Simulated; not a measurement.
**The substitutional impurity Ta_Si in Si3N4 (P6_3/m) at charge 0**

Wanted: the geometry of Ta_Si at charge 0 in Si3N4 (P6_3/m), and the states that it brings. We take a cell of 126 host atoms with 1 Si taken out and 1 Ta put in.

Program: an electronic-structure code. Level of theory: plane-wave PAW DFT, PBEsol; relaxation and single points of a defect supercell. Results are calculated unless marked as measured.

### Step 1. Starting point

The cell holds 126 atoms: 53 Si, 72 N and 1 Ta. Its edges and angles: a = 13.206 Å, b = 13.206 Å, c = 8.731 Å, α = 90.0°, β = 90.0°, γ = 120.0°. It derives from Si3N4 (space group P6_3/m). Nearest the centre at fractional (0.353, 0.473, 0.583): Ta44 at 0.00 Å, N62 at 1.73 Å, N113 at 1.74 Å, N71 at 1.74 Å, N67 at 1.74 Å, Si86 at 2.91 Å, Si2 at 2.91 Å, Si56 at 3.00 Å.

The host's dielectric constants go in as inputs: (4.29, 4.29, 4.37) for the electrons alone, (8.29, 8.29, 8.25) with the ions, from a response run on this crystal (DFPT, PBEsol) at that run's own cell.

The cell's shortest repeat is 8.7 Å.

The run is spin-polarised, with the moment locked to 1 μB.

### Step 2. Geometry, PBEsol

Each atom starts 0.05 Å or so off its site in a random direction: a symmetric start keeps its symmetry, and would miss off-centre moves and Jahn–Teller distortions. Forces are taken at one point at (¼, ¼, ¼). The electron count is odd, so at least one spin is unpaired; this run locks the moment at 1 μB.

q0_M1.relax/input.yaml

```yaml
crystal:
  lattice:
    - [11.43668588, 6.60297367, 0.0]
    - [-11.43668588, 6.60297367, 0.0]
    - [0.0, 0.0, 2.91025578]
  atoms:
    - { symbol: Si, position: [0.01950046, 0.80655545, 0.75] }
    - { symbol: Si, position: [0.3528338, 0.47322211, 0.75] }
    - { symbol: Si, position: [0.68616713, 0.13988878, 0.75] }
    - { symbol: Si, position: [0.21294502, 0.01950046, 0.25] }
    - { symbol: Si, position: [0.54627835, 0.68616713, 0.25] }
    - { symbol: Si, position: [0.87961168, 0.3528338, 0.25] }
    - { symbol: Si, position: [0.13988878, 0.45372165, 0.25] }
    - { symbol: Si, position: [0.47322211, 0.12038832, 0.25] }
    - { symbol: Si, position: [0.80655545, 0.78705498, 0.25] }
    - { symbol: Si, position: [0.19344455, 0.21294502, 0.75] }
    - { symbol: Si, position: [0.52677789, 0.87961168, 0.75] }
    - { symbol: Si, position: [0.86011122, 0.54627835, 0.75] }
    - { symbol: Si, position: [0.12038832, 0.6471662, 0.75] }
    - { symbol: Si, position: [0.45372165, 0.31383287, 0.75] }
    - { symbol: Si, position: [0.78705498, 0.98049954, 0.75] }
    - { symbol: Si, position: [0.31383287, 0.86011122, 0.25] }
    - { symbol: Si, position: [0.6471662, 0.52677789, 0.25] }
    - { symbol: Si, position: [0.98049954, 0.19344455, 0.25] }
    - { symbol: "N", position: [0.0, 0.66666667, 0.75] }
    - { symbol: "N", position: [0.33333333, 0.33333333, 0.75] }
    - { symbol: "N", position: [0.66666667, 0.0, 0.75] }
    - { symbol: "N", position: [0.0, 0.33333333, 0.25] }
    - { symbol: "N", position: [0.33333333, 0.0, 0.25] }
    - { symbol: "N", position: [0.66666667, 0.66666667, 0.25] }
    - { symbol: "N", position: [0.21345843, 0.45653274, 0.75] }
    - { symbol: "N", position: [0.54679176, 0.12319941, 0.75] }
    - { symbol: "N", position: [0.8801251, 0.78986608, 0.75] }
    - { symbol: "N", position: [0.09025902, 0.8801251, 0.25] }
    - { symbol: "N", position: [0.42359235, 0.54679176, 0.25] }
    - { symbol: "N", position: [0.75692569, 0.21345843, 0.25] }
    - { symbol: "N", position: [0.12319941, 0.57640765, 0.25] }
    - { symbol: "N", position: [0.45653274, 0.24307431, 0.25] }
    - { symbol: "N", position: [0.78986608, 0.90974098, 0.25] }
    - { symbol: "N", position: [0.21013392, 0.09025902, 0.75] }
    - { symbol: "N", position: [0.54346726, 0.75692569, 0.75] }
    - { symbol: "N", position: [0.87680059, 0.42359235, 0.75] }
    - { symbol: "N", position: [0.1198749, 0.21013392, 0.25] }
    - { symbol: "N", position: [0.45320824, 0.87680059, 0.25] }
    - { symbol: "N", position: [0.78654157, 0.54346726, 0.25] }
    - { symbol: "N", position: [0.24307431, 0.78654157, 0.75] }
    - { symbol: "N", position: [0.57640765, 0.45320824, 0.75] }
    - { symbol: "N", position: [0.90974098, 0.1198749, 0.75] }
  supercell: [1, 1, 3]
  defects: [{ substitution: { at: 43, symbol: Ta } }]
basis:
  ecutwfc: 420
  xc_grid: 2
hamiltonian:
  xc: pbesol
  pseudopotentials: { kind: paw, paw: { folder: soft_1 }, xc_functional: pbe }
kpoints:
  mp_grid: { grid: [1, 1, 1], shift: [0.25, 0.25, 0.25] }
magnetization:
  spin_polarized: true
  initial_magnetization: 1
  spin_locking: { lock_magnetization: hard }
scf:
  occupations: { method: fixed }
  max_iter: 60
output:
  forces: true
  charged_corrections: { epsilon: [4.29, 4.29, 4.37], static_epsilon: [8.29, 8.29, 8.25] }
relax:
  f_tol: 0.02
  max_steps: 80
  random_displacement: { amplitude: 0.05, seed: 4677 }
checkpoint:
  write: "../q0_M1.relax.run"
  compress: false
  write_wavefunctions: true
  write_every: 100000
```

Run with:

```bash
> dft run input.yaml --threads 4 --pin off --max-ram 15073MiB --backend cpu --events-out ev --progress --plain --runs-dir out
```

Numbers of over 12 decimals in the logs are rounded to 6 here.

Log:

```text
[... repeated set-up lines and file paths are left out, and long positions are rounded to six places ...]
Engine: dft, aarch64-unknown-linux-gnu
Pseudopotentials: kind: paw
Pseudopotential: Si, paw, valence charge 4, recommended cutoff 420 eV (normal), soft_1/Si.paw
Pseudopotential: N, paw, valence charge 5, recommended cutoff 420 eV (normal), soft_1/N.paw
Pseudopotential: Ta, paw, valence charge 13, recommended cutoff 420 eV (normal), soft_1/Ta.paw
Functional definition: PBEsol
  exchange = pbesol_x
  correlation = pbesol_c
Crystal: 126 atoms, lattice volume = 1318.628 Å³
Basis set: ecut = 420 eV, 25805 PW (Γ), exchange–correlation on 180×180×120 points (8 copies of the dense FFT grid, shifted against one another)
Bands: 419, of which v1, the nominal top of the filled ones, is band 293 counted from 1 (292 counted from 0)
Symmetry: 1 space group operations
k-points: 1
Non-local potential: Si, projectors of the file, l = 0: 2, l = 1: 2, l = 2: 1
Non-local potential: N, projectors of the file, l = 0: 2, l = 1: 2, l = 2: 1
Non-local potential: Ta, projectors of the file, l = 0: 3, l = 1: 2, l = 2: 2, l = 3: 1
PAW form: soft (Blöchl's): semilocal exchange-correlation on the pseudo side does not see the compensation charge
PAW frozen core: Si, regenerated for the run's functional, and the local potential with it (the file was generated under x = pbe(κ = 0.804, μ = 0.219515), c = pbe(β = 0.066725))
PAW frozen core: N, regenerated for the run's functional, and the local potential with it (the file was generated under x = pbe(κ = 0.804, μ = 0.219515), c = pbe(β = 0.066725))
PAW frozen core: Ta, regenerated for the run's functional, and the local potential with it (the file was generated under x = pbe(κ = 0.804, μ = 0.219515), c = pbe(β = 0.066725))
PAW one-centre angular grid: Si, 110 points (default); XC on 64 Gauss nodes
PAW one-centre angular grid: N, 110 points (default); XC on 64 Gauss nodes
PAW one-centre angular grid: Ta, 590 points (default); XC on 64 Gauss nodes
Initial density: superposition of atomic densities (chi_scale 0.1, normalization cell, long waves kept (reshape's long-wave potential 0.36 eV rms))
Starting moments: Σ|m| = 1 μB on 126 of 126 sites
Initial wavefunctions: pseudopotential atomic-orbital guess
Functional: x = pbesol(κ = 0.804, μ = 0.123457), c = pbesol(β = 0.046)
SCF iter   1: F=—  HF=-70239.524524 eV  |F-HF|=—  |Δ(HF+E_count)|=         —  Δρ=7.45e-2 (↑7.45e-2 ↓7.42e-2)  dr2=3.22e2  dr2_m=2.30e-1  M=1.000 μB ∫|m|=1.031 μB  β_m=0.30  ethr=3.10e-3  ⟨swp⟩=6.0  Hψ=3312  notcnv=0  defer=248
preconditioner: auto → Resta (q_TF=auto, 2.383 Å⁻¹)  ε∞=3.6  [insulator: Δε(μ)=0.709 eV  Ē_g=15.255 eV  n_scr=282 (ndim 8)  ℏωp=24.6 eV  f_vac=0.010  ε∞_Penn≈3.6]
spin=Collinear: Resta preconditioning applied to the charge; magnetization (m = ρ↑ − ρ↓) channel mixes plain (no charge-response kernel on spin).
SCF iter   2: F=—  HF=-70162.475476 eV  |F-HF|=—  |Δ(HF+E_count)|=    7.70e1  Δρ=3.88e-2 (↑3.88e-2 ↓3.87e-2)  dr2=8.78e1  dr2_m=8.34e-2  M=1.000 μB ∫|m|=1.021 μB  β_m=0.45  ethr=3.10e-3  ⟨swp⟩=4.0  Hψ=1449  notcnv=0  defer=248
SCF iter   3: F=—  HF=-70138.201123 eV  |F-HF|=—  |Δ(HF+E_count)|=    2.43e1  Δρ=1.38e-2 (↑1.38e-2 ↓1.37e-2)  dr2=5.06e0  dr2_m=1.26e-2  M=1.000 μB ∫|m|=1.097 μB  β_m=0.67  ethr=3.10e-3  ⟨swp⟩=4.5  Hψ=1762  notcnv=0  defer=247
SCF iter   4: F=—  HF=-70137.494472 eV  |F-HF|=—  |Δ(HF+E_count)|=   7.07e-1  Δρ=3.64e-3 (↑3.64e-3 ↓2.76e-3)  dr2=8.68e-1  dr2_m=1.11e-2  M=1.000 μB ∫|m|=1.119 μB  β_m=0.62  ethr=8.65e-4  ⟨swp⟩=4.0  Hψ=1315  notcnv=0  defer=249
SCF iter   5: F=—  HF=-70137.386450 eV  |F-HF|=—  |Δ(HF+E_count)|=   1.08e-1  Δρ=8.04e-4 (↑8.04e-4 ↓7.66e-4)  dr2=4.79e-2  dr2_m=1.86e-4  M=1.000 μB ∫|m|=1.097 μB  β_m=0.81  ethr=1.48e-4  ⟨swp⟩=4.5  Hψ=1037  notcnv=0  defer=249
SCF iter   6: F=—  HF=-70137.411679 eV  |F-HF|=—  |Δ(HF+E_count)|=   2.52e-2  Δρ=3.47e-4 (↑3.47e-4 ↓3.27e-4)  dr2=8.66e-3  dr2_m=6.12e-5  M=1.000 μB ∫|m|=1.084 μB  β_m=0.89  ethr=8.18e-6  ⟨swp⟩=5.0  Hψ=1323  notcnv=0  defer=249
SCF iter   7: F=—  HF=-70137.416435 eV  |F-HF|=—  |Δ(HF+E_count)|=   4.76e-3  Δρ=2.26e-4 (↑2.26e-4 ↓2.17e-4)  dr2=2.82e-3  dr2_m=5.94e-6  M=1.000 μB ∫|m|=1.083 μB  β_m=0.77  ethr=1.48e-6  ⟨swp⟩=3.0  Hψ=1357  notcnv=0  defer=249
SCF iter   8: F=—  HF=-70137.416647 eV  |F-HF|=—  |Δ(HF+E_count)|=   2.12e-4  Δρ=5.60e-5 (↑5.60e-5 ↓4.96e-5)  dr2=2.24e-4  dr2_m=2.14e-6  M=1.000 μB ∫|m|=1.083 μB  β_m=0.88  ethr=4.83e-7  ⟨swp⟩=2.0  Hψ=1128  notcnv=0  defer=249
SCF iter   9: F=—  HF=-70137.416989 eV  |F-HF|=—  |Δ(HF+E_count)|=   3.43e-4  Δρ=2.22e-5 (↑2.22e-5 ↓1.97e-5)  dr2=3.43e-5  dr2_m=3.21e-7  M=1.000 μB ∫|m|=1.084 μB  β_m=0.86  ethr=3.83e-8  ⟨swp⟩=3.0  Hψ=1178  notcnv=0  defer=249
SCF iter  10: F=-70137.417006 eV  HF=-70137.417009 eV  |F-HF|=3.20e-6  |Δ(HF+E_count)|=   1.94e-5  Δρ=1.04e-5 (↑1.04e-5 ↓9.50e-6)  dr2=6.74e-6  dr2_m=4.54e-8  M=1.000 μB ∫|m|=1.084 μB  ethr=1.71e-9  ⟨swp⟩=4.5  Hψ=2445  notcnv=0
SCF 1 converged in 10 iterations: F = -70137.417006 eV  dr2 = 6.74e-6
  greatest PAW one-centre occupation: 0.999 electrons in one spin orbital (limit 2), on the Ta atom at site 43 (counted from 0), in its partial waves of l = 0
relax step   1: F+E_penalty+E_count = -70137.41700567 eV  Δ(F+E_penalty+E_count) = +0.000e0 eV  max|allowed force component| = 1.204e1 eV/Å  Δτ_max = 0.0000 Å  (10 SCF iters, dr2 threshold 1.00e-5 eV, accepted)
[... the SCF cycles and remarks between the steps are left out from here to the last step ...]
relax step   2: F+E_penalty+E_count = -70144.85822680 eV  Δ(F+E_penalty+E_count) = -7.441e0 eV  max|allowed force component| = 3.012e0 eV/Å  Δτ_max = 0.1682 Å  (7 SCF iters, dr2 threshold 1.00e-4 eV, accepted)
relax step   3: F+E_penalty+E_count = -70147.05771285 eV  Δ(F+E_penalty+E_count) = -2.199e0 eV  max|allowed force component| = 7.796e-1 eV/Å  Δτ_max = 0.1657 Å  (6 SCF iters, dr2 threshold 1.00e-4 eV, accepted)
relax step   4: F+E_penalty+E_count = -70147.17785137 eV  Δ(F+E_penalty+E_count) = -1.201e-1 eV  max|allowed force component| = 7.576e-1 eV/Å  Δτ_max = 0.1630 Å  (6 SCF iters, dr2 threshold 3.80e-5 eV, accepted)
relax step   5: F+E_penalty+E_count = -70147.20530603 eV  Δ(F+E_penalty+E_count) = -2.745e-2 eV  max|allowed force component| = 3.520e-1 eV/Å  Δτ_max = 0.0888 Å  (5 SCF iters, dr2 threshold 3.84e-5 eV, accepted)
relax step   6: F+E_penalty+E_count = -70147.22450312 eV  Δ(F+E_penalty+E_count) = -1.920e-2 eV  max|allowed force component| = 6.813e-2 eV/Å  Δτ_max = 0.0484 Å  (5 SCF iters, dr2 threshold 2.68e-5 eV, accepted)
relax step   7: F+E_penalty+E_count = -70147.22561939 eV  Δ(F+E_penalty+E_count) = -1.116e-3 eV  max|allowed force component| = 3.489e-2 eV/Å  Δτ_max = 0.0076 Å  (7 SCF iters, accepted)
SCF iter   1: F=—  HF=-70147.226266 eV  |F-HF|=—  |Δ(HF+E_count)|=         —  Δρ=9.34e-5 (↑9.34e-5 ↓8.23e-5)  dr2=2.77e-4  dr2_m=1.43e-5  M=1.000 μB ∫|m|=1.082 μB  β_m=0.30  ethr=4.53e-7  ⟨swp⟩=5.0  Hψ=1605  notcnv=0  defer=249
SCF iter   2: F=—  HF=-70147.226221 eV  |F-HF|=—  |Δ(HF+E_count)|=   4.54e-5  Δρ=6.31e-5 (↑6.31e-5 ↓5.57e-5)  dr2=1.06e-4  dr2_m=6.98e-6  M=1.000 μB ∫|m|=1.082 μB  β_m=0.53  ethr=4.74e-8  ⟨swp⟩=2.0  Hψ=917  notcnv=0  defer=243
SCF iter   3: F=—  HF=-70147.226204 eV  |F-HF|=—  |Δ(HF+E_count)|=   1.75e-5  Δρ=1.66e-5 (↑1.66e-5 ↓1.50e-5)  dr2=7.59e-6  dr2_m=4.41e-7  M=1.000 μB ∫|m|=1.082 μB  β_m=0.56  ethr=1.82e-8  ⟨swp⟩=2.0  Hψ=1179  notcnv=0  defer=242
SCF iter   4: F=—  HF=-70147.225720 eV  |F-HF|=—  |Δ(HF+E_count)|=   4.83e-4  Δρ=3.55e-6 (↑3.55e-6 ↓3.41e-6)  dr2=4.22e-7  dr2_m=9.41e-9  M=1.000 μB ∫|m|=1.082 μB  β_m=0.72  ethr=1.30e-9  ⟨swp⟩=2.0  Hψ=1180  notcnv=0  defer=242
SCF iter   5: F=-70147.225720 eV  HF=-70147.225720 eV  |F-HF|=1.53e-8  |Δ(HF+E_count)|=   4.19e-8  Δρ=9.86e-7 (↑9.78e-7 ↓9.86e-7)  dr2=4.95e-8  dr2_m=3.04e-10  M=1.000 μB ∫|m|=1.082 μB  ethr=1.71e-11  ⟨swp⟩=4.0  Hψ=2286  notcnv=0
SCF 8 converged in 5 iterations: F = -70147.225720 eV  dr2 = 4.95e-8
relax step   8: F+E_penalty+E_count = -70147.22572017 eV  Δ(F+E_penalty+E_count) = -1.008e-4 eV  max|allowed force component| = 1.025e-2 eV/Å  Δτ_max = 0.0032 Å  (5 SCF iters, accepted)
NSCF: frozen V_eff on 1 k-points
the band table was solved once a step of the walk had ended and its energy, with any forces and stress, was formed, with the checks that follow a solve (4436 applications of the Hamiltonian). They found nothing against the state; [...]
SCF converged after 5 iterations
Magnetization: 1.0000 μB (293.0000 up, 292.0000 down)
Absolute magnetization: 1.0842 μB (∫|ρ↑−ρ↓|, with the PAW one-centre terms)
Spin contamination: 0.0019 ħ² per cell (⟨S²⟩ above its minimum at these occupations)
Per-site moments (μB) at R_I (Å): [(7.83812465183856e-5, 0.712678), (0.00604542, 0.695472), (5.4852231481691904e-5, 0.711206), [... 123 left out ...]
Free energy (F): -70147.225720 eV
Harris-Foulkes:  -70147.225720 eV  (|F-HF|=1.53e-8)
Internal energy: -70147.225720 eV  (E = F + TS)
E sigma→0 (E₀):  -70147.225720 eV
Fermi energy:    10.917220 (↑ 10.917220, ↓ 8.035905) eV
--- Per-component energies (eV) ---
  E_band       = 320.771611
  E_kinetic    = 12317.003235
  E_local      = -19423.397996  (includes V_loc(G=0)·N_el)
  E_nonlocal   = 3647.077319
  E_hartree    = 6902.953663
  E_xc         = -7640.961692
  E_vxc        = -8322.322423  (∫ρ·V_xc dr)
  E_paw        = -43480.774622  (= ΣΔE_a)
  E_vpaw       = -1703.563097  (= ΣTr[D̂ρ^β])
  E_aug_tail   = 0.064831  (compensation charges beyond the density's cutoff)
  E_ewald      = -22473.100003
  E_core_change = 3.909545  (= ΣΔE_core)
  E_smearing   = -0.000000  (= −TS)
  E_closure    = 0.000000  (closes the sum)
  Σ components = -70147.225720   (vs F -70147.225720, Δ=0.00e0)
--- Forces (eV/Å), atoms counted from 1 ---
  atom   1  Si     0.00060523     0.00035971    -0.00037882
  atom   2  Si    -0.00106269     0.00230837    -0.00179131
  [... 41 atoms left out ...]
  atom  44  Ta    -0.00297629     0.01025532    -0.00212120
  [... 7 atoms left out ...]
  atom  52  Si     0.00399540    -0.00069983     0.00063323
  [... 3 atoms left out ...]
  atom  56  Si    -0.00973085     0.00005069     0.00043401
  [... 5 atoms left out ...]
  atom  62  N      0.00894342     0.00544028     0.00107845
  [... 4 atoms left out ...]
  atom  67  N      0.00214108    -0.00166580     0.00014633
  [... 3 atoms left out ...]
  atom  71  N      0.00130907    -0.00238853    -0.00270409
  [... 14 atoms left out ...]
  atom  86  Si    -0.00132018     0.00173038     0.00116952
  [... 2 atoms left out ...]
  atom  89  Si     0.00258260    -0.00386400    -0.00676573
  [... 23 atoms left out ...]
  atom 113  N      0.00235815    -0.00548088     0.00181120
  [... 13 atoms left out ...]
  max |Σ_I F_I| component: 8.98e-5 eV/Å
--- Band table (eV) ---
  k-point 0 ↑: bands = ["-58.5042", "-25.4503", "-25.3072", "-25.1669", [... 411 left out ...] "17.2637", "17.2964", "17.3219", "17.3289"]
  k-point 0 ↓: bands = ["-58.2697", "-25.2522", "-25.0530", "-24.6549", [... 411 left out ...] "17.2693", "17.3058", "17.3285", "17.3333"]
--- Relaxed structure (8 steps of the walk, 8 accepted, 0 SCFs on fresh bases) ---
  F+E_penalty+E_count = -70147.22572017 eV   max|allowed force component| = 1.025e-2 eV/Å
  atoms:
    - { symbol: Si, position: [0.019217, 0.805380, 0.249227] }
    - { symbol: Si, position: [0.350781, 0.472767, 0.242006] }
    [... 41 atoms left out ...]
    - { symbol: Ta, position: [0.374414, 0.479555, 0.583423] }
    [... 7 atoms left out ...]
    - { symbol: Si, position: [0.188387, 0.204056, 0.583392] }
    [... 3 atoms left out ...]
    - { symbol: Si, position: [0.455162, 0.307450, 0.583375] }
    [... 5 atoms left out ...]
    - { symbol: N, position: [0.330408, 0.314485, 0.583390] }
    [... 4 atoms left out ...]
    - { symbol: N, position: [0.213061, 0.460349, 0.583411] }
    [... 3 atoms left out ...]
    - { symbol: N, position: [0.432854, 0.555731, 0.389352] }
    [... 14 atoms left out ...]
    - { symbol: Si, position: [0.350777, 0.472778, 0.924802] }
    [... 2 atoms left out ...]
    - { symbol: Si, position: [0.552012, 0.691961, 0.752747] }
    [... 23 atoms left out ...]
    - { symbol: N, position: [0.432851, 0.555775, 0.777483] }
    [... 13 atoms left out ...]
```

Elapsed: 8 min, on 4 threads of Arm Neoverse V1, shared host; peak memory 5.6 GiB.

Step by step:

```
step  energy less that of the first step (eV)  largest force component (eV/Å)
   1                                   0.0000                         12.0417
   2                                  -7.4412                          3.0123
   3                                  -9.6407                          0.7796
   4                                  -9.7608                          0.7576
   5                                  -9.7883                          0.3520
   6                                  -9.8075                          0.0681
   7                                  -9.8086                          0.0349
   8                                  -9.8087                          0.0103
```

The atoms that moved most (Å, from the sites as typed, ahead of the random displacement, the mean shift of all atoms taken out):

```
atom      dx      dy      dz  length
N113   0.000   0.118   0.239   0.267
 N71   0.001   0.117  -0.239   0.266
Ta44   0.172   0.182   0.000   0.250
 N62   0.179  -0.146   0.000   0.231
 N83  -0.167  -0.047   0.000   0.174
 N76   0.022  -0.109   0.000   0.111
Si52   0.041  -0.095   0.000   0.103
N119  -0.006   0.092   0.017   0.094
```

The largest force component ends at 0.0103 eV/Å, within the tolerance of 0.02 eV/Å. The energy fell by 9.81 eV, counted from the randomly displaced start.

Neighbours of Ta44 at the end:

```
atom  distance (Å)
 N71         1.924
N113         1.924
 N62         1.955
 N67         2.016
 N83         2.689
Si56         2.954
Si86         2.993
 Si2         2.994
Si89         2.996
Si47         2.996
```

[end of part 1 of 2]

[Logs are printed without paths, hosts, clocks, repeated set-up lines and the standing remarks that a program may print on its own settings, such as how far it seeks lower states.]

[Hosts, paths, dates, database ids (printed as entryN), source tags and the programs' standing remarks are cut or masked in the printed files.]

[A defect's name tells the site on which it was built; relaxed atoms can leave that site.]

[For some hosts the program warned that the k-mesh of the response run may be too coarse for force constants and the static dielectric constant; such warnings are not shown here.]
